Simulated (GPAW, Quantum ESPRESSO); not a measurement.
**Ti L₃ ELNES/XANES of TiS2 (P-3m1) from DFT**

Do two independent programs agree on the Ti L₃ edge of TiS2 (P-3m1)? The same cell and functional are run with XSpectra and with GPAW.

Calculated with Quantum ESPRESSO 7.5; core-hole supercells, plane-wave PAW LDA (first program; GPAW 26.7.0 follows as the second).

The database entry behind the starting cell is an old determination (1949), so it need not match the best structure at ambient conditions.

## (1) The starting structure

The structure is trigonal, space group P-3m1 (No. 164). The conventional cell has a = 3.412 Å, b = 3.412 Å, c = 5.695 Å, α = 90.00°, β = 90.00°, γ = 120.00°. Nearest to Ti lie 6 S at 2.43 Å. Nearest to S lie 3 Ti at 2.43 Å. Farther neighbours and most contacts between anions are not listed.

## (2) The field without a hole (Quantum ESPRESSO)

The ground state comes first: it tells whether the system has a gap, which decides how the excited electron is treated.

The PAW data sets are made with ld1.x, with reconstruction data.

scf.in reads:

```
&control
   calculation='scf', prefix='x', pseudo_dir='../pp', outdir='tmp', tprnfor=.true.
/
&system
   ibrav=0, nat=3, ntyp=2, nbnd=12
   ecutwfc=40, ecutrho=330
   occupations='smearing', smearing='mv', degauss=0.015
/
&electrons
   conv_thr=3.0e-08, electron_maxstep=120
   mixing_beta=0.5
/
ATOMIC_SPECIES
Ti3 1.0 Ti.lda-nx-kjpaw.UPF
S 1.0 S.lda-nl-kjpaw.UPF
CELL_PARAMETERS angstrom
  3.41200000 0.00000000 0.00000000
  -1.70600000 2.95487868 0.00000000
  0.00000000 0.00000000 5.69500000
ATOMIC_POSITIONS crystal
Ti3  0.00000000 0.00000000 0.00000000
S    0.66666667 0.33333333 0.75000000
S    0.33333333 0.66666667 0.25000000
K_POINTS automatic
9 9 5 0 0 0
```

Command:

```console
$ OMP_NUM_THREADS=1 mpirun --oversubscribe --bind-to none -np 4 pw.x -nk 4 -in scf.in > scf.out
```

Log:

```text
     [... banner and references ...]
using ibrav=0 with symmetry is DISCOURAGED, use correct ibrav instead

     G-vector sticks info
     --------------------

     Using Slab Decomposition

     bravais-lattice index     =            0
     lattice parameter (alat)  =       6.4477  a.u.
     unit-cell volume          =     387.4708 (a.u.)^3
     number of atoms/cell      =            3
     number of atomic types    =            2
     number of electrons       =        16.00
     number of Kohn-Sham states=           12
     kinetic-energy cutoff     =      40.0000  Ry
     charge density cutoff     =     330.0000  Ry
     scf convergence threshold =      3.0E-08
     mixing beta               =       0.5000
     number of iterations used =            8  plain     mixing
     Exchange-correlation= SLA  PZ   NOGX NOGC
                           (   1   1   0   0   0   0   0)

     celldm(1)=   6.447746  celldm(2)=   0.000000  celldm(3)=   0.000000
     celldm(4)=   0.000000  celldm(5)=   0.000000  celldm(6)=   0.000000

     crystal axes: (cart. coord. in units of alat)
               a(1) = (   1.000000   0.000000   0.000000 )
               a(2) = (  -0.500000   0.866025   0.000000 )
               a(3) = (   0.000000   0.000000   1.669109 )

     reciprocal axes: (cart. coord. in units 2 pi/alat)
               b(1) = (  1.000000  0.577350 -0.000000 )
               b(2) = (  0.000000  1.154701  0.000000 )
               b(3) = (  0.000000 -0.000000  0.599122 )

     PseudoPot. #1 for Ti:     Pseudo is Projector augmented-wave + core cor, Zval =  4.0

     ../pp/S.lda-nl-kjpaw.UPF
     Pseudo is Projector augmented-wave + core cor, Zval =  6.0
     Shape of augmentation charge: PSQ
     Using radial grid of 1151 points,  4 beta functions with:
                l(1) =   0
                l(2) =   0
                l(3) =   1
                l(4) =   1
     Q(r) pseudized with 0 coefficients

     atomic species   valence    mass     pseudopotential
     Ti3               4.00     1.00000     Ti( 1.00)
     S                 6.00     1.00000     S ( 1.00)

     12 Sym. Ops., with inversion, found

   Cartesian axes

     site n.     atom                  positions (alat units)
         1        Ti3    tau(   1) = (   0.0000000   0.0000000   0.0000000  )
         2        S      tau(   2) = (   0.5000000   0.2886751   1.2518318  )
         3        S      tau(   3) = (  -0.0000000   0.5773503   0.4172773  )

     number of k points=    50  Marzari-Vanderbilt smearing, width (Ry)=  0.0150
                       cart. coord. in units 2pi/alat
        k(    1) = (   0.0000000   0.0000000   0.0000000), wk =   0.0049383
        k(    2) = (   0.0000000   0.0000000   0.1198244), wk =   0.0098765
        k(    3) = (   0.0000000   0.0000000   0.2396488), wk =   0.0098765
        k(    4) = (   0.0000000   0.1283001   0.0000000), wk =   0.0296296
        k(    5) = (   0.0000000   0.1283001   0.1198244), wk =   0.0296296
[...]
k(   48) = (  -0.1111111   0.4490502  -0.2396488), wk =   0.0592593
        k(   49) = (  -0.2222222   0.5132002  -0.1198244), wk =   0.0592593
        k(   50) = (  -0.2222222   0.5132002  -0.2396488), wk =   0.0592593

     Dense  grid:    39285 G-vectors     FFT dimensions: (  40,  40,  64)

     Smooth grid:    13225 G-vectors     FFT dimensions: (  25,  25,  45)

     Initial potential from superposition of free atoms

     starting charge      15.9987, renormalised to      16.0000
     Starting wfcs are   17 randomized atomic wfcs
     Checking if some PAW data can be deallocated...

     per-process dynamical memory:    36.5 Mb

     Self-consistent Calculation

     iteration #  1     ecut=    40.00 Ry     beta= 0.50
     Davidson diagonalization with overlap
     ethr =  1.00E-02,  avg # of iterations =  2.0

     WARNING: integrated charge=    16.00049288, expected=    16.00000000

[...]
estimated scf accuracy    <       0.00000185 Ry

     iteration #  8     ecut=    40.00 Ry     beta= 0.50
     Davidson diagonalization with overlap
     ethr =  1.16E-08,  avg # of iterations =  4.4

     total energy              =    -211.79698254 Ry
     estimated scf accuracy    <       0.00000012 Ry

     iteration #  9     ecut=    40.00 Ry     beta= 0.50
     Davidson diagonalization with overlap
     ethr =  7.47E-10,  avg # of iterations =  3.9

     total energy              =    -211.79698258 Ry
     estimated scf accuracy    <       0.00000012 Ry

     iteration # 10     ecut=    40.00 Ry     beta= 0.50
     Davidson diagonalization with overlap
     ethr =  7.47E-10,  avg # of iterations =  1.3

     End of self-consistent calculation

          k = 0.0000 0.0000 0.0000 (  1677 PWs)   bands (ev):

    -7.7465  -6.0658   0.5844   3.2146   3.2146   5.9927   6.0934   6.0934
     6.4046   6.4046   6.7977   9.4150

          k = 0.0000 0.0000 0.1198 (  1678 PWs)   bands (ev):

    -7.6482  -6.2450   0.9667   3.2300   3.2300   5.1158   6.0280   6.0280
     6.3989   6.3989   7.1667   9.5208

          k = 0.0000 0.0000 0.2396 (  1672 PWs)   bands (ev):

    -7.4187  -6.5967   1.8693   3.2558   3.2558   3.8168   5.9280   5.9280
     6.3877   6.3877   7.3845   9.6934

          k = 0.0000 0.1283 0.0000 (  1683 PWs)   bands (ev):

    -7.6042  -6.0316   0.7655   2.9533   3.2670   4.9903   5.4762   5.9540
     6.5469   6.9521   7.0695   9.1658

          k = 0.0000 0.1283 0.1198 (  1661 PWs)   bands (ev):

    -7.5098  -6.1959   1.1025   2.9592   3.2562   4.8200   5.3508   5.5094
     6.5599   6.9602   7.4357   9.2305

[...]
k = 0.3333 0.5774 0.0000 (  1668 PWs)   bands (ev):

[...]
k = 0.3333 0.5774 0.1198 (  1650 PWs)   bands (ev):

[...]
k = 0.3333 0.5774 0.2396 (  1653 PWs)   bands (ev):

[...]
k = 0.0000 0.1283-0.1198 (  1661 PWs)   bands (ev):

[...]
k = 0.0000 0.1283-0.2396 (  1663 PWs)   bands (ev):

[...]
k = 0.0000 0.2566-0.1198 (  1669 PWs)   bands (ev):

[...]
k = 0.0000 0.2566-0.2396 (  1658 PWs)   bands (ev):

[...]
k = 0.0000 0.3849-0.1198 (  1661 PWs)   bands (ev):

[...]
k = 0.0000 0.3849-0.2396 (  1659 PWs)   bands (ev):

[...]
k = 0.0000 0.5132-0.1198 (  1646 PWs)   bands (ev):

[...]
k = 0.0000 0.5132-0.2396 (  1657 PWs)   bands (ev):

[...]
k =-0.1111 0.3208-0.1198 (  1663 PWs)   bands (ev):

[...]
k =-0.1111 0.3208-0.2396 (  1662 PWs)   bands (ev):

[...]
k =-0.1111 0.4491-0.1198 (  1648 PWs)   bands (ev):

[...]
k =-0.1111 0.4491-0.2396 (  1647 PWs)   bands (ev):

    -6.1224  -6.0671   1.1299   1.6398   3.1686   3.4162   3.9972   4.2353
     6.4913   7.3731   7.7019   9.1383

          k =-0.2222 0.5132-0.1198 (  1645 PWs)   bands (ev):

    -5.9627  -5.8780   1.2699   1.8110   2.6132   3.1563   3.4996   3.7914
     6.9883   7.4201   7.6573   8.9382

          k =-0.2222 0.5132-0.2396 (  1651 PWs)   bands (ev):

    -5.9503  -5.8822   1.2154   1.5725   2.7492   3.0395   3.7462   3.9824
     6.8546   7.3416   7.5952   9.1074

     the Fermi energy is     5.9661 ev

!    total energy              =    -211.79698258 Ry
     total all-electron energy =     -3296.298251 Ry
     estimated scf accuracy    <          6.8E-09 Ry
     smearing contrib. (-TS)   =      -0.00039022 Ry
     internal energy E=F+TS    =    -211.79659237 Ry

     The total energy is F=E-TS. E is the sum of the following terms:
     one-electron contribution =       7.57926775 Ry
     hartree contribution      =       5.82885849 Ry
     xc contribution           =     -30.14397252 Ry
     ewald contribution        =     -47.09542176 Ry
     one-center paw contrib.   =    -147.96532432 Ry

     convergence has been achieved in  10 iterations

     Forces acting on atoms (cartesian axes, Ry/au):

     atom    1 type  1   force =     0.00000000   -0.00000000    0.00000000
     atom    2 type  2   force =    -0.00000000   -0.00000000    0.01324036
     atom    3 type  2   force =     0.00000000    0.00000000   -0.01324036

     Total force =     0.018725     Total SCF correction =     0.000007

     XML data file, charge density, pseudopotentials, collected wavefunctions

=------------------------------------------------------------------------------=
   JOB DONE.
=------------------------------------------------------------------------------=
```

Elapsed: 5.7 s, on 4 MPI ranks of Arm Neoverse V1, shared host; peak memory 0.09 GiB; 22 s of CPU time.

Absorbing atoms carry a label of their own (element plus a letter or digit), as the spectrum program needs them as separate species.

The mesh shows no gap, so the system is treated as a metal and the core electron is put at the Fermi level (neutral cell).

## (3) Spectrum without a core hole, Ti atom 1 (Quantum ESPRESSO)

Without a hole the spectrum is the empty density of states of the right symmetry on the absorber, weighted by matrix elements. It needs only the small cell and serves as the baseline.

The absorber has 6 S at 2.43 Å (octahedral, site symmetry -3m).

xspectra.in reads:

```
&input_xspectra
   calculation='xanes_dipole', edge='L3'
   prefix='x', outdir='tmp', xiabs=1, xe0=5.9661
   xonly_plot=.false., x_save_file='xanes.sav'
   xniter=3000, xcheck_conv=20, xerror=0.005
   xcoordcrys=.false., xepsilon(1)=1, xepsilon(2)=0, xepsilon(3)=0
/
&plot
   xnepoint=413, xemin=-10, xemax=45, terminator=.true., cut_occ_states=.true.
   xgamma=0.4
/
&pseudos
   filecore='../Ti.wfc'
/
&cut_occ
   cut_desmooth=0.1, cut_stepl=0.05, cut_stepu=0.05, cut_ierror=1e-5
/
10 10 5 0 0 0
```

Command:

```console
$ OMP_NUM_THREADS=1 mpirun --oversubscribe --bind-to none -np 4 xspectra.x -nk 4 -in xspectra.in > xspectra.out
```

Log:

```text
     [... banner and references ...]
Reading input_file

     calculation: xanes_dipole

     xepsilon  [cartesian coordinates]:   1.000000   0.000000   0.000000

     xonly_plot: FALSE
        => complete calculation: Lanczos + spectrum plot

     filecore (core-wavefunction file): ../Ti.wfc

     main plot parameters:
        cut_occ_states: TRUE
        gamma_mode:  constant
        -> using xgamma [eV]:  0.40
        xemin [eV]: -10.00
        xemax [eV]:  45.00
        xnepoint:  413
        xe0 [eV]:   5.966100 (energy zero read in input file)

[...]
Results of STEP 1 successfully written in x_save_file
     x_save_file name:
     ->  xanes.sav
     x_save_file version:  2

     ... End STEP 1 ...

     ... Begin STEP 2 ...

     The spectrum is calculated using the following parameters:
        xe0 [eV]:    5.9661
        the occupied states are elimintate from the spectrum
        xemin [eV]: -10.00
        xemax [eV]:  45.00
        xnepoint:  413
        constant broadening parameter [eV]:    0.400
        Core level energy [eV]:  -453.8
         (from electron binding energy of neutral atoms in X-ray data booklet)

     Cross-section successfully written in xanes.dat

     ... End STEP 2 ...

                                END JOB XSpectra
```

Wall time 3 min (4 MPI ranks); peak memory 0.1 GiB; 12 min of CPU time.

The Ti L₃ spectrum, Ti atom 1, no core hole (energy from the energy zero of the input (xe0, at the border of filled and empty states); intensity scaled to a mean of 1 over the first 20 eV; the points at xe0, where the cut of filled states can leave a spike, are interpolated; polarised curves are means over the symmetry-equivalent atoms):

| E (eV) | isotropic | ε ⊥ c | ε ∥ c |
| --- | --- | --- | --- |
| -2.0 | 0.15 | 0.15 | 0.15 |
| -1.0 | 0.32 | 0.31 | 0.33 |
| 0.0 | 1.41 | 1.35 | 1.53 |
| 1.0 | 3.46 | 3.55 | 3.29 |
| 2.0 | 3.58 | 3.57 | 3.59 |
| 3.0 | 3.30 | 3.12 | 3.65 |
| 4.0 | 2.27 | 2.20 | 2.41 |
| 5.0 | 0.48 | 0.47 | 0.50 |
| 6.0 | 0.28 | 0.28 | 0.27 |
| 7.0 | 0.36 | 0.39 | 0.31 |
| 8.0 | 0.53 | 0.55 | 0.47 |
| 9.0 | 0.64 | 0.68 | 0.57 |
| 10.0 | 0.65 | 0.65 | 0.65 |
| 11.0 | 0.55 | 0.53 | 0.61 |
| 12.0 | 0.57 | 0.56 | 0.60 |
| 13.0 | 0.40 | 0.42 | 0.37 |
| 14.0 | 0.30 | 0.31 | 0.29 |
| 15.0 | 0.27 | 0.27 | 0.26 |
| 16.0 | 0.29 | 0.28 | 0.29 |
| 17.0 | 0.26 | 0.26 | 0.28 |
| 18.0 | 0.26 | 0.26 | 0.26 |
| 19.0 | 0.25 | 0.25 | 0.24 |
| 20.0 | 0.26 | 0.25 | 0.27 |
| 21.0 | 0.32 | 0.31 | 0.34 |
| 22.0 | 0.29 | 0.28 | 0.30 |
| 23.0 | 0.33 | 0.34 | 0.31 |
| 24.0 | 0.24 | 0.25 | 0.21 |
| 25.0 | 0.25 | 0.24 | 0.26 |
| 26.0 | 0.24 | 0.25 | 0.24 |
| 27.0 | 0.26 | 0.26 | 0.26 |
| 28.0 | 0.27 | 0.28 | 0.25 |
| 29.0 | 0.24 | 0.25 | 0.24 |
| 30.0 | 0.21 | 0.20 | 0.23 |
| 31.0 | 0.18 | 0.18 | 0.19 |
| 32.0 | 0.17 | 0.16 | 0.18 |

Main maxima below 30 eV (height): 1.6 eV (5.14), 3.3 eV (3.64) and 9.5 eV (0.78). At an L edge the dipole rule selects empty d (and weakly s) states on the absorber, and the strong line at the onset measures the empty part of its d band. 2p–3d multiplets, which reshape such L edges, aren't in a one-electron spectrum.

## (4) Another broadening

The final state's lifetime shortens with energy, so measured features broaden above the edge; the saved Lanczos coefficients are redrawn with a width that grows.

xspectra_plot.in reads:

```
&input_xspectra
   calculation='xanes_dipole', edge='L3'
   prefix='x', outdir='tmp', xiabs=1, xe0=5.9661
   xonly_plot=.true., x_save_file='xanes.sav'
   xniter=3000, xcheck_conv=20, xerror=0.005
   xcoordcrys=.false., xepsilon(1)=1, xepsilon(2)=0, xepsilon(3)=0
/
&plot
   xnepoint=413, xemin=-10, xemax=45, terminator=.true., cut_occ_states=.true.
   gamma_mode='variable', gamma_energy(1)=4, gamma_energy(2)=25, gamma_value(1)=0.3, gamma_value(2)=2.5
/
&pseudos
   filecore='../Ti.wfc'
/
&cut_occ
   cut_desmooth=0.1, cut_stepl=0.05, cut_stepu=0.05, cut_ierror=1e-5
/
10 10 5 0 0 0
```

Command:

```console
$ OMP_NUM_THREADS=1 xspectra.x -in xspectra_plot.in > xspectra_plot.out
```

Log:

```text
     [... banner and references ...]
Reading input_file
     -------------------------------------------------------------------------

     calculation: xanes_dipole

     xonly_plot: TRUE
        => only the spectrum plot

     main plot parameters:
        cut_occ_states: TRUE
        gamma_mode:  variable
        -> first, constant up to point ( 4.00, 0.30) [eV]
        -> then, linear up to point (25.00, 2.50) [eV]
        -> finally, constant up to xemax
        xemin [eV]: -10.00
        xemax [eV]:  45.00
        xnepoint:  413
[...]
xemin [eV]: -10.00
        xemax [eV]:  45.00
        xnepoint:  413
        energy-dependent broadening parameter:
         -> first, constant up to point ( 4.00, 0.30) [eV]
         -> then, linear up to point (25.00, 2.50) [eV]
         -> finally, constant up to xemax
        Core level energy [eV]:  -453.8
         (from electron binding energy of neutral atoms in X-ray data booklet)

     Cross-section successfully written in xanes.dat

     -------------------------------------------------------------------------
                                END JOB XSpectra
     -------------------------------------------------------------------------
[key lines of the parts left out:]
Fermi level [eV]:   6.3197
```

It took 34 s on 1 MPI rank; peak memory 0.13 GiB.

With a Lorentzian half width 0.3 eV up to 4 eV, rising linearly to 2.5 eV at 25 eV, the maxima are 1.6 eV (5.69), 3.3 eV (3.84) and 9.5 eV (0.63).

## (5) Reference energy of the supercell (Quantum ESPRESSO)

The photon energy needs a difference of total energies, so the cell and mesh of the coming hole run are first run without a hole.

scf.in reads:

```
&control
   calculation='scf', prefix='x', pseudo_dir='../pp', outdir='tmp', tprnfor=.true.
/
&system
   ibrav=0, nat=12, ntyp=2, nbnd=39
   ecutwfc=40, ecutrho=330
   occupations='smearing', smearing='mv', degauss=0.015
/
&electrons
   conv_thr=1.2e-07, electron_maxstep=120
   mixing_beta=0.5
/
ATOMIC_SPECIES
Ti 1.0 Ti.lda-nx-kjpaw.UPF
S 1.0 S.lda-nl-kjpaw.UPF
CELL_PARAMETERS angstrom
  -3.41200000 0.00000000 -5.69500000
  3.41200000 0.00000000 -5.69500000
  3.41200000 -5.90975736 0.00000000
ATOMIC_POSITIONS crystal
Ti   0.00000000 0.00000000 0.00000000
Ti   0.00000000 0.00000000 0.50000000
Ti   0.50000000 0.50000000 0.00000000
Ti   0.50000000 0.50000000 0.50000000
S    0.29166667 0.95833333 0.83333333
S    0.29166667 0.95833333 0.33333333
S    0.79166667 0.45833333 0.83333333
S    0.79166667 0.45833333 0.33333333
S    0.70833333 0.04166667 0.66666667
S    0.70833333 0.04166667 0.16666667
S    0.20833333 0.54166667 0.66666667
S    0.20833333 0.54166667 0.16666667
K_POINTS automatic
5 5 5 0 0 0
```

Command:

```console
$ OMP_NUM_THREADS=1 mpirun --oversubscribe --bind-to none -np 4 pw.x -nk 4 -in scf.in > scf.out
```

Log:

```text
     [... banner and references ...]
[banner, memory and clock lines left out]
Found identity + (  0.0000 -0.0000 -0.5000) symmetry
     This is a supercell, fractional translations are disabled
     using ibrav=0 with symmetry is DISCOURAGED, use correct ibrav instead

     G-vector sticks info

     bravais-lattice index     =            0
     lattice parameter (alat)  =      12.5457  a.u.
     unit-cell volume          =    1549.8833 (a.u.)^3
[...]
atom    1 type  1   force =     0.00000000    0.00000000   -0.00000000
     atom    2 type  1   force =     0.00000000    0.00000000    0.00000000
     atom    3 type  1   force =     0.00000000   -0.00000000   -0.00000000
[...]
atom   11 type  2   force =     0.00000000   -0.00004404   -0.01359507
     atom   12 type  2   force =    -0.00002295   -0.00000432   -0.01359232

     Total force =     0.038435     Total SCF correction =     0.000511

     XML data file, charge density, pseudopotentials, collected wavefunctions
[key lines of the parts left out:]
!    total energy              =    -847.18784927 Ry
the Fermi energy is     5.9262 ev
convergence has been achieved in  14 iterations
```

It took 2.1 min on 4 MPI ranks; peak memory 0.31 GiB.

Reference energy: -179393.689 eV with the cores included.

(Continued in part 2 of 5.)

[Banner, clock and machine lines of the logs are left out without a mark of their own.]

[Logs are printed without paths, hosts, clocks, repeated set-up lines and the standing remarks that a program may print on its own settings, such as how far it seeks lower states.]

[Hosts, paths, dates, database ids (printed as entryN), source tags and the programs' standing remarks are cut or masked in the printed files.]

[Lists of maxima count a maximum above −3 eV only where it reaches 4 % of the highest in the window and stands out from its surroundings by 2 % of it (1.5 % where it reaches 55 %); shoulders and weaker maxima are passed over, and of the rest the first, up to two pre-edge ones and the few strongest are named.]
